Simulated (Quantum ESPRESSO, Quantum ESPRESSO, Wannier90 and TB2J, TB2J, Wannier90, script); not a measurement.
# TB2J couplings of FePt3 against self-consistent energies

How well do couplings taken about one state of FePt3 predict the energy of another order?

Calculated with Quantum ESPRESSO, Wannier90 and TB2J; PBE, plane waves, collinear spins.

## 1. The starting structure

Symmetry: Pm-3m, No. 221, cubic system. The conventional cell has a = 3.864 Å, b = 3.864 Å, c = 3.864 Å, α = 90.00°, β = 90.00°, γ = 90.00°. Nearest to Fe lie 12 Pt at 2.73 Å. Nearest to Pt lie 4 Fe at 2.73 Å and 8 Pt at 2.73 Å. Farther neighbours are not listed.

Structure file:

```cif
data_structure
_symmetry_space_group_name_H-M 'P 1'
_symmetry_Int_Tables_number 1
_cell_length_a 3.8640
_cell_length_b 3.8640
_cell_length_c 3.8640
_cell_angle_alpha 90.000
_cell_angle_beta 90.000
_cell_angle_gamma 90.000
_cell_volume 57.69
loop_
_atom_site_label
_atom_site_type_symbol
_atom_site_fract_x
_atom_site_fract_y
_atom_site_fract_z
_atom_site_occupancy
Fe1 Fe 0.00000 0.00000 0.00000 1
Pt2 Pt 0.00000 0.50000 0.50000 1
Pt3 Pt 0.50000 0.00000 0.50000 1
Pt4 Pt 0.50000 0.50000 0.00000 1
```

The cell is taken from the Crystallography Open Database. 

## 2. Self-consistent run

Isotropic couplings come from the two spin channels of a collinear state, so this run has no spin–orbit coupling. It also sets the energy scale for the windows.

Starting order: parallel moments.

scf.in reads:

```
&control
  calculation = 'scf', prefix = 'w', outdir = './tmp', pseudo_dir = './pseudo'
/
&system
  ibrav = 0, nat = 4, ntyp = 2
  ecutwfc = 77
  occupations = 'smearing', smearing = 'fd', degauss = 0.003675
  nbnd = 55
  nspin = 2
  starting_magnetization(1) = 0.262
/
&electrons
  conv_thr = 1e-09, mixing_beta = 0.4, mixing_mode = 'plain', electron_maxstep = 100
/
CELL_PARAMETERS angstrom
 3.86400000 0.00000000 0.00000000
 0.00000000 3.86400000 0.00000000
 0.00000000 0.00000000 3.86400000
ATOMIC_SPECIES
 Fe 1.0 Fe.upf
 Pt 1.0 Pt.upf
ATOMIC_POSITIONS crystal
 Fe 0.00000000 0.00000000 0.00000000
 Pt 0.00000000 0.50000000 0.50000000
 Pt 0.50000000 0.00000000 0.50000000
 Pt 0.50000000 0.50000000 0.00000000
K_POINTS automatic
 6 6 6 0 0 0
```

The run is started by

```console
$ OMP_NUM_THREADS=1 mpirun -n 4 pw.x -nk 4 -in scf.in > scf.out
```

Numbers of over 12 decimals in the logs are rounded to 6 here.

Log:

```text
[excerpt: banner, timings and solver notes left out]
Program PWSCF v.7.5 starts
     bravais-lattice index     =            0
     lattice parameter (alat)  =       7.3019  a.u.
     unit-cell volume          =     389.3211 (a.u.)^3
     number of atoms/cell      =            4
     number of atomic types    =            2
     number of electrons       =        70.00
     number of Kohn-Sham states=           55
     kinetic-energy cutoff     =      77.0000  Ry
     charge density cutoff     =     308.0000  Ry
     scf convergence threshold =      1.0E-09
     mixing beta               =       0.4000
     number of iterations used =            8  plain     mixing
     Exchange-correlation= PBE
                           (   1   4   3   4   0   0   0)
     celldm(1)=   7.301902  celldm(2)=   0.000000  celldm(3)=   0.000000
     celldm(4)=   0.000000  celldm(5)=   0.000000  celldm(6)=   0.000000
     crystal axes: (cart. coord. in units of alat)
               a(1) = (   1.000000   0.000000   0.000000 )
               a(2) = (   0.000000   1.000000   0.000000 )
               a(3) = (   0.000000   0.000000   1.000000 )
     reciprocal axes: (cart. coord. in units 2 pi/alat)
               b(1) = (  1.000000  0.000000  0.000000 )
               b(2) = (  0.000000  1.000000  0.000000 )
               b(3) = (  0.000000  0.000000  1.000000 )
     PseudoPot. # 1 for Fe read from file:
     ./pseudo/Fe.upf
     Pseudo is Norm-conserving + core correction, Zval = 16.0
     Generated using ONCVPSP code by D. R. Hamann
     PseudoPot. # 2 for Pt read from file:
     ./pseudo/Pt.upf
     Pseudo is Norm-conserving + core correction, Zval = 18.0
     Generated using ONCVPSP code by D. R. Hamann
     atomic species   valence    mass     pseudopotential
     Fe               16.00     1.00000     Fe( 1.00)
     Pt               18.00     1.00000     Pt( 1.00)
     Starting magnetic structure
     atomic species   magnetization
     Fe              0.262
     Pt              0.000
     48 Sym. Ops., with inversion, found
   Cartesian axes
     site n.     atom                  positions (alat units)
         1        Fe     tau(   1) = (   0.0000000   0.0000000   0.0000000  )
         2        Pt     tau(   2) = (   0.0000000   0.5000000   0.5000000  )
         3        Pt     tau(   3) = (   0.5000000   0.0000000   0.5000000  )
[... cut ...]
    19.0881  19.4826  19.5990  19.7953  20.0189  20.5462  20.7819  21.0851
    22.6063  23.0332  23.1553  23.1795  23.2098  23.4854  25.2242  25.2270
    28.0777  28.6715  30.6377  31.3790  37.6849  37.9191  37.9282  38.2768
    38.7395  40.0261  40.6834  41.0160  41.9814  42.5295  42.6652
          k = 0.3333-0.5000-0.5000 (  4468 PWs)   bands (ev):
   -76.1554 -76.1554 -76.1554 -63.7326 -30.5950 -30.4474 -30.4292 -30.4292
   -30.1744 -30.1463 -30.1322 -30.1322 -30.1109 -29.6834 -29.6801 -29.6801
    15.6911  15.6911  15.7019  15.7711  18.4701  18.4701  18.7520  19.2227
    19.3256  19.3256  19.7998  20.3355  20.7317  20.7317  20.8554  21.1643
    22.3980  23.0153  23.0153  23.3712  23.7815  23.7815  23.9667  24.1259
    28.8618  28.8618  29.0660  30.4331  37.5363  37.6765  37.8062  37.8062
    40.0066  40.7805  40.7805  41.0538  42.5947  42.5947  42.6159
          k =-0.5000-0.5000-0.5000 (  4416 PWs)   bands (ev):
   -76.1554 -76.1554 -76.1554 -63.7324 -30.6226 -30.4528 -30.4528 -30.4528
   -30.1461 -30.1461 -30.1107 -30.1107 -30.1107 -29.6773 -29.6773 -29.6773
    15.4739  15.5248  15.5248  15.5248  18.5418  18.5418  18.5418  19.4321
    19.4321  19.4321  20.1895  20.1895  21.6837  21.6837  21.6837  21.9386
    22.7527  22.7527  22.7527  23.3230  23.3230  23.3230  23.5701  23.5701
    28.2040  28.2040  28.2040  29.9642  37.1802  37.3804  37.3804  37.3804
    40.9619  40.9619  40.9619  41.8983  41.8983  43.4247  43.4247
     the Fermi energy is    22.4468 ev
!    total energy              =   -1034.28905089 Ry
     estimated scf accuracy    <          5.8E-10 Ry
     smearing contrib. (-TS)   =      -0.00226815 Ry
     internal energy E=F+TS    =   -1034.28678273 Ry
     The total energy is F=E-TS. E is the sum of the following terms:
     one-electron contribution =    -264.51802406 Ry
     hartree contribution      =     178.73677714 Ry
     xc contribution           =    -178.40199778 Ry
     ewald contribution        =    -770.10353804 Ry
     total magnetization       =     4.61 Bohr mag/cell
     absolute magnetization    =     4.76 Bohr mag/cell
     convergence has been achieved in  14 iterations
     XML data file, charge density, pseudopotentials, collected wavefunctions
     Called by init_run:
     Called by electrons:
     Called by c_bands:
     Called by *egterg:
     Called by h_psi:
                                        0.00s GPU  (     462 calls)
     General routines
     Parallel routines
=------------------------------------------------------------------------------=
   JOB DONE.
=------------------------------------------------------------------------------=
=------------------------------------------------------------------------------=
   JOB DONE.
=------------------------------------------------------------------------------=
```

Run time: 48 s. Hardware: 4 MPI ranks of Arm Neoverse V2, shared host; 3.2 min of CPU time.

Numbers from this step:

| Property | Result |
| --- | --- |
| Fermi energy | 22.45 eV |
| magnetization | 4.61 μB |
| absolute magnetization | 4.76 μB |

Spin moment in the sphere by atom:

```
atom  spin moment in the sphere (μB)
 Fe1                            3.37
 Pt2                            0.43
 Pt3                            0.43
 Pt4                            0.43
```

The run ends ferromagnetic, in the typed pattern.

## 3. Non-self-consistent run

This interface needs every point of a uniform mesh, without symmetry, and many empty states for the outer window.

nscf.in reads:

```
&control
  calculation = 'nscf', prefix = 'w', outdir = './tmp', pseudo_dir = './pseudo', verbosity = 'low'
/
&system
  ibrav = 0, nat = 4, ntyp = 2
  ecutwfc = 77
  occupations = 'smearing', smearing = 'fd', degauss = 0.003675
  nbnd = 90
  nspin = 2
  starting_magnetization(1) = 0.262
  nosym = .true., noinv = .true.
/
&electrons
  conv_thr = 1e-09, mixing_beta = 0.4, mixing_mode = 'plain', electron_maxstep = 100, diago_full_acc = .true.
/
CELL_PARAMETERS angstrom
 3.86400000 0.00000000 0.00000000
 0.00000000 3.86400000 0.00000000
 0.00000000 0.00000000 3.86400000
ATOMIC_SPECIES
 Fe 1.0 Fe.upf
 Pt 1.0 Pt.upf
ATOMIC_POSITIONS crystal
 Fe 0.00000000 0.00000000 0.00000000
 Pt 0.00000000 0.50000000 0.50000000
 Pt 0.50000000 0.00000000 0.50000000
 Pt 0.50000000 0.50000000 0.00000000
K_POINTS crystal
64
 0.0000000000 0.0000000000 0.0000000000 0.01562500
 0.0000000000 0.0000000000 0.2500000000 0.01562500
 0.0000000000 0.0000000000 0.5000000000 0.01562500
 ... (the rest of the uniform mesh)
```

The run is started by

```console
$ OMP_NUM_THREADS=1 mpirun -n 4 pw.x -nk 4 -in nscf.in > nscf.out
```

Log:

```text
[excerpt: banner, timings and solver notes left out]
[banner, memory and clock lines left out]
     bravais-lattice index     =            0
     lattice parameter (alat)  =       7.3019  a.u.
     unit-cell volume          =     389.3211 (a.u.)^3
     number of atoms/cell      =            4
     number of atomic types    =            2
     number of electrons       =        70.00
     number of Kohn-Sham states=           90
     kinetic-energy cutoff     =      77.0000  Ry
     charge density cutoff     =     308.0000  Ry
[...]
new r_m :   0.2917 (alat units)  2.1298 (a.u.) for type    2
     The potential is recalculated from file :
     ./tmp/w.save/charge-density
     Starting wfcs are   40 randomized atomic wfcs +   50 random wfcs
     Band Structure Calculation
     End of band structure calculation
     Number of k-points >= 100: set verbosity='high' to print the bands.
     the Fermi energy is    22.4559 ev
     (compare with:    22.4468 eV, computed in scf)
     XML data file, pseudopotentials, collected wavefunctions
                                        0.00s GPU  (    1213 calls)
                                        0.00s GPU  (    1213 calls)
```

Elapsed: 3 min, on 4 MPI ranks; 12 min of CPU time.

## 4. The interface to Wannier90, spin up

Overlaps and projections are written for Wannier90; the same call with spin_component = 'down' serves the other channel.

pw2wan.in reads:

```
&inputpp
  outdir = './tmp', prefix = 'w', seedname = 'w_up'
  write_mmn = .true., write_amn = .true., spin_component = 'up'
/
```

The run is started by

```console
$ OMP_NUM_THREADS=1 mpirun -n 4 pw2wannier90.x -in pw2wan.in > pw2wannier90_up.out
```

Log:

```text
[excerpt: banner, timings and solver notes left out]
[banner, memory and clock lines left out]
     Reading nscf_save data
     ./tmp/w.save/
     IMPORTANT: XC functional enforced from input :
     Exchange-correlation= PBE
                           (   1   4   3   4   0   0   0)
     Any further DFT definition will be discarded
     Please, verify this is what you really want
     Reading collected, re-writing distributed wavefunctions
      Spin CASE ( up )
  Wannier mode is: standalone
  -----------------
  *** Reading nnkp
  -----------------
[...]
[... cut ...]
    0.500000    0.500000    0.000000  2  4  1    1.000000
    0.500000    0.500000    0.000000  2  5  1    1.000000
  Reading data about k-point neighbours
  All neighbours are found
  Opening pp-files
  *** Compute  A projections
  Number of local k points =      128
  AMN calculated
  ---------------
  *** Compute  M
  ---------------
  Number of local k points =      128
  MMN calculated
  *** Orbital terms are not computed
  *** SHC terms are not computed
  ----------------
  *** Write bands
  ----------------
  *** Plot info is not printed
  *** Parity info is not printed
  ------------
  *** Stop pp
  ------------
     Internal routines:
     Internal routines:
```

Elapsed: 29 s, on 4 MPI ranks; 1.9 min of CPU time.

## 5. Wannier90, spin up

The subspace is chosen for smoothness across the zone with the frozen states kept; with no localisation steps the functions are the projections of the trial orbitals on that subspace.

w_up.win reads:

```
num_wann = 36
num_bands = 74
exclude_bands = 1-16
dis_win_max = 65.94
dis_froz_max = 25.45
dis_num_iter = 200
dis_conv_tol = 1e-7
dis_mix_ratio = 0.8
num_iter = 0
conv_tol = 1e-6
conv_window = 4
num_print_cycles = 50
guiding_centres = true
write_hr = true
write_xyz = true
begin projections
f=0.000000,0.000000,0.000000:s;p;d
f=0.000000,0.500000,0.500000:s;p;d
f=0.500000,0.000000,0.500000:s;p;d
f=0.500000,0.500000,0.000000:s;p;d
end projections
begin unit_cell_cart
ang
 3.86400000 0.00000000 0.00000000
 0.00000000 3.86400000 0.00000000
 0.00000000 0.00000000 3.86400000
end unit_cell_cart
begin atoms_frac
Fe 0.00000000 0.00000000 0.00000000
Pt 0.00000000 0.50000000 0.50000000
Pt 0.50000000 0.00000000 0.50000000
Pt 0.50000000 0.50000000 0.00000000
end atoms_frac
mp_grid = 4 4 4
begin kpoints
 0.0000000000 0.0000000000 0.0000000000
 0.0000000000 0.0000000000 0.2500000000
 0.0000000000 0.0000000000 0.5000000000
 ... (the rest of the uniform mesh)
end kpoints
```

The run is started by

```console
$ OMP_NUM_THREADS=1 mpirun -n 4 wannier90.x w_up > wannier90_up.out
```

Log:

```text
[excerpt: banners, tables of k-points and intermediate centres left out]
                                    SYSTEM
                                    ------
                              Lattice Vectors (Ang)
                    a_1     3.864000   0.000000   0.000000
                    a_2     0.000000   3.864000   0.000000
                    a_3     0.000000   0.000000   3.864000
                   Unit Cell Volume:      57.69144  (Ang^3)
                        Reciprocal-Space Vectors (Ang^-1)
                    b_1     1.626083   0.000000   0.000000
[...]
 All done: wannier90 exiting
```

Read from the output:

* gauge-invariant spread: 26.06 Å²
* diagonal spread: 0 Å²
* off-diagonal spread: 19.66 Å²
* total spread: 45.72 Å²

Interpolated by postw90 (geninterp) along a path through the zone, the model misses the run's bands near the Fermi energy by 6.3 meV r.m.s. (32 meV at most).

## 6. Wannier90, spin down

w_dn.win is the same file as w_up.win; the overlaps are those of the other spin channel.

The run is started by

```console
$ OMP_NUM_THREADS=1 mpirun -n 4 wannier90.x w_dn > wannier90_dn.out
```

Log:

```text
[excerpt: banners, tables of k-points and intermediate centres left out]
                                    SYSTEM
                                    ------
                              Lattice Vectors (Ang)
                    a_1     3.864000   0.000000   0.000000
                    a_2     0.000000   3.864000   0.000000
                    a_3     0.000000   0.000000   3.864000
                   Unit Cell Volume:      57.69144  (Ang^3)
                        Reciprocal-Space Vectors (Ang^-1)
                    b_1     1.626083   0.000000   0.000000
[...]
 All done: wannier90 exiting
```

Read from the output:

- gauge-invariant spread: 26.49 Å²
- diagonal spread: 0 Å²
- off-diagonal spread: 19.92 Å²
- total spread: 46.40 Å²

Interpolated by postw90 (geninterp) along a path through the zone, the model misses the run's bands near the Fermi energy by 4.6 meV r.m.s. (24 meV at most).

## 7. Couplings by TB2J, mesh 7×7×7

TB2J builds Green's functions from the two spin models and rotates the on-site exchange splitting of each magnetic atom.

The run is started by

```console
$ OMP_NUM_THREADS=1 wann2J.py --posfile POSCAR --efermi 22.4468 --kmesh 7 7 7 --elements Fe --prefix_up w_up --prefix_down w_dn --emin -11.4 --nz 60 --rcut 8 --np 1 --output_path TB2J_results > tb2j.out
```

Log:

```text
TB2J version 0.9.22
Copyright (C) 2018-2026  TB2J group.
This software is distributed with the 2-Clause BSD License, without any warranty. For more details, see the LICENSE file delivered with this software.
Reading atomic structure from file ./POSCAR.
Reading Wannier90 hamiltonian: spin up.
Reading Wannier90 hamiltonian: spin down.
Starting to calculate exchange.
Using CPU for calculation.
starting to prepare eigenvalues and eigenvectors for 343 k-points...
Finished preparing eigenvalues and eigenvectors.
starting to prepare eigenvalues and eigenvectors for 343 k-points...
Finished preparing eigenvalues and eigenvectors.
A gap is found at -10.978422, set emin to it.
Green's function Calculation started.
All calculation finished. The results are in TB2J_results directory.
```

The first shells (meV; mean, least and largest); the sums below use all pairs:

| pair | distance (Å) | pairs | mean | least | largest |
| --- | --- | --- | --- | --- | --- |
| Fe-Fe | 3.864 | 6 | -0.915 | -0.915 | -0.915 |
| Fe-Fe | 5.465 | 12 | -3.75 | -3.75 | -3.74 |
| Fe-Fe | 6.693 | 8 | 1.27 | 1.27 | 1.27 |

(Part 1 of 2 ends here.)

[Logs and program files are shortened in this print: banners, set-up blocks, solver, clock and traceback lines can be left out without a mark of their own.]

[Logs are printed without paths, hosts, clocks, repeated set-up lines and the standing remarks that a program may print on its own settings, such as how far it seeks lower states.]

[Hosts, paths, dates, database ids (printed as entryN), source tags and the programs' standing remarks are cut or masked in the printed files.]

[Where a cell is said to come from a database of computed structures, the database is the Materials Project.]

[Lattice constants of own cells that a recipe calls measured were typed without a cited source.]
